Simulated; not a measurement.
# Collinear magnetic orders of Mn3Si

Does Mn3Si prefer parallel or opposed moments?

Program: an electronic-structure code. Level of theory: PBE; plane-wave spin-polarised DFT, collinear, default PAW files, self-consistent single point. Results are calculated unless marked as measured.

Most raw output is cut from this account.

## Step 1: The starting structure

It takes space group Fm-3m (No. 225, cubic). The conventional cell has a = 5.722 Å, b = 5.722 Å, c = 5.722 Å, α = 90.00°, β = 90.00°, γ = 90.00°. Nearest to Mn lie 8 Mn at 2.48 Å and 6 Si at 2.86 Å. Mn has 4 Si at 2.48 Å and 4 Mn at 2.48 Å nearest. Nearest to Si lie 14 Mn at 2.48 to 2.86 Å. Farther neighbours are not listed.

## Step 2: Run 1 (ferro +++)

The first start has every moment pointing the same way.

Input file input.yaml:

```yaml
crystal:
  lattice:
    - [0.0, 2.861, 2.861]
    - [2.861, 0.0, 2.861]
    - [2.861, 2.861, 0.0]
  atoms:
    - { symbol: Mn, position: [0.5, 0.5, 0.5], spin: 3.5 }
    - { symbol: Mn, position: [0.25, 0.25, 0.25], spin: 3.5 }
    - { symbol: Mn, position: [0.75, 0.75, 0.75], spin: 3.5 }
    - { symbol: Si, position: [0.0, 0.0, 0.0] }
magnetization:
  spin_polarized: true
kpoints:
  mp_grid: { grid: [10, 10, 10] }
hamiltonian:
  xc: pbe
scf:
  occupations: { method: fermi_dirac, width: 0.1 }
  lower_state_search: "off"
checkpoint:
  write: ground.run
  compress: false
  write_wavefunctions: false
  write_every: 100000
```

The run is started by

```
$ dft run input.yaml --threads 2 --pin off --max-ram 5120MiB --backend cpu --events-out ev --progress --plain --runs-dir out
```

Elapsed: 16 s, on 2 threads of Arm Neoverse N1, shared host; peak memory 0.38 GiB; 30 s of CPU time.

Site moment by atom:

| atom | site moment (μB) |
| --- | --- |
| Mn1 | 2.56 |
| Mn2 | -0.80 |
| Mn3 | -0.80 |
| Si4 | 0.04 |

The run ends ferrimagnetic, with moments up to 2.56 μB; some typed moments turned over.

## Step 3: Run 2 (antiferro q=(0,1/2,1/2) +−+−−+)

Wavevectors q are in fractions of the reciprocal vectors of the first cell as typed.

Opposed moments come next; the k mesh has the same density, so that energies compare.

The cell is doubled to 8 atoms to hold this order.

input.yaml, the sections that differ from step 2:

```yaml
crystal:
  lattice:
    - [0.0, 2.861, 2.861]
    - [5.722, 0.0, 5.722]
    - [5.722, 2.861, 2.861]
  atoms:
    - { symbol: Mn, position: [0.5, 0.0, 0.5], spin: 3.5 }
    - { symbol: Mn, position: [0.5, 0.5, 0.5], spin: -3.5 }
    - { symbol: Mn, position: [0.25, 0.0, 0.25], spin: 3.5 }
    - { symbol: Mn, position: [0.25, 0.5, 0.25], spin: -3.5 }
    - { symbol: Mn, position: [0.75, 0.0, 0.75], spin: -3.5 }
    - { symbol: Mn, position: [0.75, 0.5, 0.75], spin: 3.5 }
    - { symbol: Si, position: [0.0, 0.0, 0.0] }
    - { symbol: Si, position: [0.0, 0.5, 0.0] }
kpoints:
  mp_grid: { grid: [10, 5, 10] }
# magnetization, hamiltonian, scf, checkpoint: as in step 2
```

It took 87 s on 2 threads; peak memory 0.69 GiB.

Site moment by atom:

| atom | site moment (μB) |
| --- | --- |
| Mn1 | 2.17 |
| Mn2 | -2.17 |
| Mn3 | 0.00 |
| Mn4 | 0.00 |
| Mn5 | 0.00 |
| Mn6 | 0.00 |
| Si7 | 0.00 |
| Si8 | 0.00 |

The run ends antiferromagnetic, with moments up to 2.17 μB; some typed moments fell under 0.15 μB, 14.2 meV an atom above the first run in free energy.

## Step 4: Order 3, typed as antiferro q=(0,0,1/2) +−+−+−

The density is converged from the given moments; the state reached depends on that start.

The cell is doubled to 8 atoms to hold this order.

This run holds the same structure in another cell (b 8.092 → 4.046 Å, c 7.008 → 8.092 Å, α 30.0 → 60.0°, β 54.7 → 60.0°).

input.yaml, the sections that differ from step 3:

```yaml
crystal:
  lattice:
    - [0.0, 2.861, 2.861]
    - [2.861, 0.0, 2.861]
    - [5.722, 5.722, 0.0]
  atoms:
    - { symbol: Mn, position: [0.5, 0.5, 0.25], spin: 3.5 }
    - { symbol: Mn, position: [0.5, 0.5, 0.75], spin: -3.5 }
    - { symbol: Mn, position: [0.25, 0.25, 0.125], spin: 3.5 }
    - { symbol: Mn, position: [0.25, 0.25, 0.625], spin: -3.5 }
    - { symbol: Mn, position: [0.75, 0.75, 0.375], spin: 3.5 }
    - { symbol: Mn, position: [0.75, 0.75, 0.875], spin: -3.5 }
    - { symbol: Si, position: [0.0, 0.0, 0.0] }
    - { symbol: Si, position: [0.0, 0.0, 0.5] }
kpoints:
  mp_grid: { grid: [10, 10, 5] }
# magnetization, hamiltonian, scf, checkpoint: as in step 3
```

Elapsed: 54 s, on 2 threads; peak memory 0.73 GiB.

Site moment by atom:

| atom | site moment (μB) |
| --- | --- |
| Mn1 | 2.28 |
| Mn2 | -2.28 |
| Mn3 | -0.53 |
| Mn4 | 0.53 |
| Mn5 | -0.53 |
| Mn6 | 0.53 |
| Si7 | 0.00 |
| Si8 | 0.00 |

The run ends antiferromagnetic, with moments up to 2.28 μB; some typed moments turned over, 7.34 meV an atom above the first run in free energy.

## Step 5: Start 4: antiferro q=(0,0,1/2) +−+−−+

This order needs a doubled cell of 8 atoms.

input.yaml: that of step 4 with these lines changed.

```diff
@@ -10,4 +10,4 @@
     - { symbol: Mn, position: [0.25, 0.25, 0.625], spin: -3.5 }
-    - { symbol: Mn, position: [0.75, 0.75, 0.375], spin: 3.5 }
-    - { symbol: Mn, position: [0.75, 0.75, 0.875], spin: -3.5 }
+    - { symbol: Mn, position: [0.75, 0.75, 0.375], spin: -3.5 }
+    - { symbol: Mn, position: [0.75, 0.75, 0.875], spin: 3.5 }
     - { symbol: Si, position: [0.0, 0.0, 0.0] }
```

The job ended after 72 s (2 threads; peak memory 0.67 GiB).

The run ends antiferromagnetic, with moments up to 2.28 μB; some typed moments turned over, 7.34 meV an atom above the first run in free energy.

## Step 6: Start 5: antiferro q=(0,0,1/2) +−−+−+

The cell is doubled to 8 atoms to hold this order.

input.yaml: that of step 5 with these lines changed.

```diff
@@ -8,4 +8,4 @@
     - { symbol: Mn, position: [0.5, 0.5, 0.75], spin: -3.5 }
-    - { symbol: Mn, position: [0.25, 0.25, 0.125], spin: 3.5 }
-    - { symbol: Mn, position: [0.25, 0.25, 0.625], spin: -3.5 }
+    - { symbol: Mn, position: [0.25, 0.25, 0.125], spin: -3.5 }
+    - { symbol: Mn, position: [0.25, 0.25, 0.625], spin: 3.5 }
     - { symbol: Mn, position: [0.75, 0.75, 0.375], spin: -3.5 }
```

Run time: 30 s. Hardware: 2 threads; peak memory 0.72 GiB; 59 s of CPU time.

The run ends antiferromagnetic, with moments up to 2.28 μB, 7.34 meV an atom above the first run in free energy.

## Step 7: Run 6 (antiferro q=(0,1/2,1/2) +−+−+−)

The cell is doubled to 8 atoms to hold this order.

input.yaml, the sections that differ from step 6:

```yaml
crystal:
  lattice:
    - [0.0, 2.861, 2.861]
    - [5.722, 0.0, 5.722]
    - [5.722, 2.861, 2.861]
  atoms:
    - { symbol: Mn, position: [0.5, 0.0, 0.5], spin: 3.5 }
    - { symbol: Mn, position: [0.5, 0.5, 0.5], spin: -3.5 }
    - { symbol: Mn, position: [0.25, 0.0, 0.25], spin: 3.5 }
    - { symbol: Mn, position: [0.25, 0.5, 0.25], spin: -3.5 }
    - { symbol: Mn, position: [0.75, 0.0, 0.75], spin: 3.5 }
    - { symbol: Mn, position: [0.75, 0.5, 0.75], spin: -3.5 }
    - { symbol: Si, position: [0.0, 0.0, 0.0] }
    - { symbol: Si, position: [0.0, 0.5, 0.0] }
kpoints:
  mp_grid: { grid: [10, 5, 10] }
# magnetization, hamiltonian, scf, checkpoint: as in step 6
```

Wall time 97 s (2 threads); peak memory 1 GiB; 3 min of CPU time.

The run ends antiferromagnetic, with moments up to 2.17 μB; some typed moments fell under 0.15 μB, 14.2 meV an atom above the first run in free energy.

## Step 8: Energies of the orders

Lowest of the starts tried; no proof of the ground state; «order kept» is no where a typed moment turned over or fell under 0.15 μB. Ranking, by row:

| typed order | final state | order kept | energy over the lowest (meV an atom) | energy (meV a magnetic atom) | largest moment (μB) | net moment (μB a cell) | atoms |
| --- | --- | --- | --- | --- | --- | --- | --- |
| ferro +++ | ferrimagnetic | no | 0 | 0 | 2.556 | 1.029 | 4 |
| antiferro q=(0,0,1/2) +--+-+ | antiferromagnetic | yes | 7.335 | 9.78 | 2.278 | 0 | 8 |
| antiferro q=(0,0,1/2) +-+-+- | antiferromagnetic | no | 7.335 | 9.78 | 2.278 | 0 | 8 |
| antiferro q=(0,0,1/2) +-+--+ | antiferromagnetic | no | 7.335 | 9.78 | 2.278 | 0 | 8 |
| antiferro q=(0,1/2,1/2) +-+-+- | antiferromagnetic | no | 14.22 | 18.96 | 2.172 | 0 | 8 |
| antiferro q=(0,1/2,1/2) +-+--+ | antiferromagnetic | no | 14.22 | 18.96 | 2.172 | 0 | 8 |

## Step 9: Summary of results

* lowest state found: ferrimagnetic (typed ferro +++)
* largest site moment in that state: 2.56 μB
* net moment a cell in that state: 1.03 μB
* next state: antiferromagnetic, 9.78 meV a magnetic atom higher

What this shows: Of the runs that finished, the ferrimagnetic state from the start «ferro +++» lies lowest, with moments up to 2.56 μB, 9.8 meV a magnetic atom below the next, an antiferromagnetic state. 5 of 6 starts lost or turned typed moments, so their energies belong to the state reached, not the one typed. A coupling run on the lowest state with moments reads a negative rotation (-66 meV a cell at q = (0.00, 0.00, -0.50) of its cell, a point of a coarse mesh), so another order, collinear or not, may lie lower; for orders in the ranking the self-consistent energies outweigh this reading. These are free energies at a smearing of 0.1 eV; extrapolated to zero width the step to the next state is 14.1 meV a magnetic atom.

To bear in mind: Only free energies at a smearing of 0.1 eV are compared; with states at the Fermi level the differences shift at zero width. Only 3 distinct collinear end states were compared; further patterns, canted and longer-period orders are not in the ranking. The cell is a database entry; whether it is the phase that this substance takes at low temperature was not checked, so the results belong to this structure alone. The program's own search for lower states was off in the run that this rests on.

[Logs and program files are shortened in this print: banners, set-up blocks, solver, clock and traceback lines can be left out without a mark of their own.]

[Logs are printed without paths, hosts, clocks, repeated set-up lines and the standing remarks that a program may print on its own settings, such as how far it seeks lower states.]

[Hosts, paths, dates, database ids (printed as entryN), source tags and the programs' standing remarks are cut or masked in the printed files.]

[Where a cell is said to come from a database of computed structures, the database is the Materials Project.]
